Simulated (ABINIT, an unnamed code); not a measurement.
# A GW run on Na2H6Pt (Fm-3m) in ABINIT, with inputs changed, part 2 of 2

What do changed inputs do to GW on Na2H6Pt (Fm-3m)?

ABINIT 10.8.3.22 (patched build); LDA and many-body steps on it, plane waves. Known limits of the many-body steps: not at the basis limit; no spin polarisation; d states lean on the start; no spin-orbit coupling; coarse k mesh.

So far. Step 3 (Base): The gap on the mesh goes from 3.34 eV to 5.55 eV, a correction of +2.21 eV. Step 4 (Broadening of the poles): Against G0W0 in ABINIT (2×2×2 mesh, 84 bands, screening to 114.3 eV, Godby-Needs plasmon pole), the gap moves by +0.000 eV.

## (5) Point off the mesh

Level of this step: G0W0 on LDA, plane waves, norm-conserving pseudopotentials (ABINIT).

run.abi

```
acell 3*1.0 Angstrom
rprim 
  0.000000000000 3.629315950000 3.629315950000
  3.629315950000 0.000000000000 3.629315950000
  3.629315950000 3.629315950000 0.000000000000
ntypat 3
znucl 11 1 78
natom 9
typat 1 1 2 2 2 2 2 2 3
xred 
  0.750000000000 0.750000000000 0.750000000000
  0.250000000000 0.250000000000 0.250000000000
  0.774464350000 0.774464350000 0.225535650000
  0.225535650000 0.774464350000 0.225535650000
  0.774464350000 0.225535650000 0.225535650000
  0.225535650000 0.225535650000 0.774464350000
  0.774464350000 0.225535650000 0.774464350000
  0.225535650000 0.774464350000 0.774464350000
  0.000000000000 0.000000000000 0.000000000000
pp_dirpath "pseudos"
pseudos "Na.upf, H.upf, Pt.upf"
ecut 38
ngkpt 2 2 2
nshiftk 1
shiftk 0 0 0
kptopt 1
chksymbreak 0
istwfk *1
occopt 1
irdwfk 1
optdriver 4
nband 84
gwcalctyp 0
ecutsigx 38
symsigma 1
nkptgw 1
kptgw 
  0.137 0.291 0
bdgw 
  21 22
ecuteps 4.2
irdscr 1
ppmodel 1
indata_prefix "in"
outdata_prefix "out"
tmpdata_prefix "tmp"
```

Command:

```bash
abinit run.abi > log
```

The program printed:

```text
.Version 10.8.3.22 of ABINIT. v10.8.2 released Aug 2026.

 Symmetries : space group Fm -3 m (#225); Bravais cF (face-center cubic)
================================================================================
 Values of the parameters that define the memory need of the present run
     intxc =       0    ionmov =       0      iscf =       7    lmnmax =       8
     lnmax =       8     mgfft =      54  mpssoang =       4    mqgrid =    3001
     natom =       9  nloc_mem =       1    nspden =       1   nspinor =       1
    nsppol =       1      nsym =      48    n1xccc =    2501    ntypat =       3
    occopt =       1   xclevel =       1
-    mband =          84        mffmem =           1         mkmem =           3
       mpw =        7239          nfft =      157464          nkpt =           3
================================================================================
  Rough estimation (10% accuracy) of disk space for files :
================================================================================

--------------------------------------------------------------------------------
------------- Echo of variables that govern the present computation ------------
--------------------------------------------------------------------------------
 -outvars: echo values of preprocessed input variables --------
            acell      1.8897261259E+00  1.8897261259E+00  1.8897261259E+00 Bohr

             bdgw          21      22
      chksymbreak           0
             ecut      3.80000000E+01 Hartree
          ecuteps      4.20000000E+00 Hartree
         ecutsigx      3.80000000E+01 Hartree
          ecutwfn      3.80000000E+01 Hartree
-          fftalg         112
           irdscr           1
           irdwfk           1

              ixc       -1012
[...]
- 11.00000   9.00000  180309                  znucl, zion, pspdat
12 -1012 1 -1 1968                            pspcod,pspxc,lmax,lloc,mmax
     nproj     2     2     0     0
  pspatm : epsatm=    9.37365322
         --- l  ekb(1:nproj) -->
[...]
pspatm: atomic psp has been read  and splines computed

- H Generated using ONCVPSP code by D. R. Hamann
-  1.00000   1.00000  180309                  znucl, zion, pspdat
12 -1012 1 -1 1180                            pspcod,pspxc,lmax,lloc,mmax
     nproj     2     1     0     0
  pspatm : epsatm=    0.35439867
         --- l  ekb(1:nproj) -->
[...]
1   -0.275071
 pspatm: atomic psp has been read  and splines computed

- Pt Generated using ONCVPSP code by D. R. Hamann
- 78.00000  18.00000  180309                  znucl, zion, pspdat
12 -1012 3 -1 1340                            pspcod,pspxc,lmax,lloc,mmax
     nproj     2     2     2     2
  pspatm : epsatm=   26.53268550
         --- l  ekb(1:nproj) -->
[...]
2    2.335004    0.351029
             3    3.521301    0.381839
 pspatm: atomic psp has been read  and splines computed

   1.99106812E+03                                ecore*ucvol(ha*bohr**3)
--------------------------------------------------------------------------------

 ==== K-mesh for the wavefunctions ====
 Number of points in the irreducible wedge :     3
 Reduced coordinates and weights :

     1)     0.00000000E+00  0.00000000E+00  0.00000000E+00       0.12500
     2)     5.00000000E-01  0.00000000E+00  0.00000000E+00       0.50000
     3)     5.00000000E-01  5.00000000E-01  0.00000000E+00       0.37500

 Together with 48 symmetry operations and time-reversal symmetry
 yields     8 points in the full Brillouin Zone.

--- !ERROR
message: |
    k-point [ 1.3700E-01,  2.9100E-01,  0.0000E+00]  not in the list of k points treated in the preparatory SCF run.
     Change kptgw, or shiftk of previous run.

--- from the log ---
k-point [ 1.3700E-01,  2.9100E-01,  0.0000E+00]  not in the list of k points treated in the preparatory SCF run.
     Change kptgw, or shiftk of previous run.
```

The run stopped with an error.

The program's words: k-point [ 1.3700E-01,  2.9100E-01,  0.0000E+00]  not in the list of k points treated in the preparatory SCF run. Change kptgw, or shiftk of previous run.

The fault put into this input: point off the mesh.

## (6) The runs together

```csv
run,mesh,bands,screening cutoff (eV),DFT gap (eV),gap on the mesh (eV),direct (eV),ε∞ used
base,2×2×2,84,114.3,3.341,5.548,6.401,4.11
broadening of the poles,2×2×2,84,114.3,3.341,5.548,6.401,4.11
```

## (7) Outcome

| Quantity | Value |
| --- | --- |
| base | 5.548 eV |
| broadening of the poles | 5.548 eV |
| known limits | not at the basis limit; no spin polarisation; d states lean on the start; no spin-orbit coupling; coarse k mesh |

Broadening of the poles: no change against base (keys changed: zcut). Bands and cutoff are finite, so the gap is not at the basis limit. The miss can reach some tenths of an eV and take either sign; the mesh is an error of its own. A denser mesh or path gives a starting gap of 3.28 eV: the GW mesh misses a band edge, so its gaps are not the fundamental one. The 2×2×2 mesh is coarse for this cell, which bears on the long-range parts of exchange and screening. The runs have no spin polarisation. For a closed low-spin shell that is the natural state; where a d or f shell is open it is a constraint, and the gap is then not the crystal's own. With d states at the gap, one-shot GW leans hard on its start. The many-body steps are scalar-relativistic: spin-orbit coupling is not in them.

[Paths, hosts, dates, memory and timing lines, banners, echoed tables and standing remarks are left out of the program output.]

[Logs are printed without paths, hosts, clocks, repeated set-up lines and the standing remarks that a program may print on its own settings, such as how far it seeks lower states.]

[Runs of the session that timed out or met a known fault of the program may be left out.]

[Hosts, paths, dates, database ids (printed as entryN), source tags and the programs' standing remarks are cut or masked in the printed files.]

[G0W0 gaps are taken among the corrected bands and points alone; a level outside them can change the order at an edge.]

[Where the unnamed code stands beside ABINIT at settings called matched, ABINIT's density can come from a denser mesh and the files from another edition; pairs whose starting gaps differed by over 0.03 eV were left out, so agreement reads better than it is.]
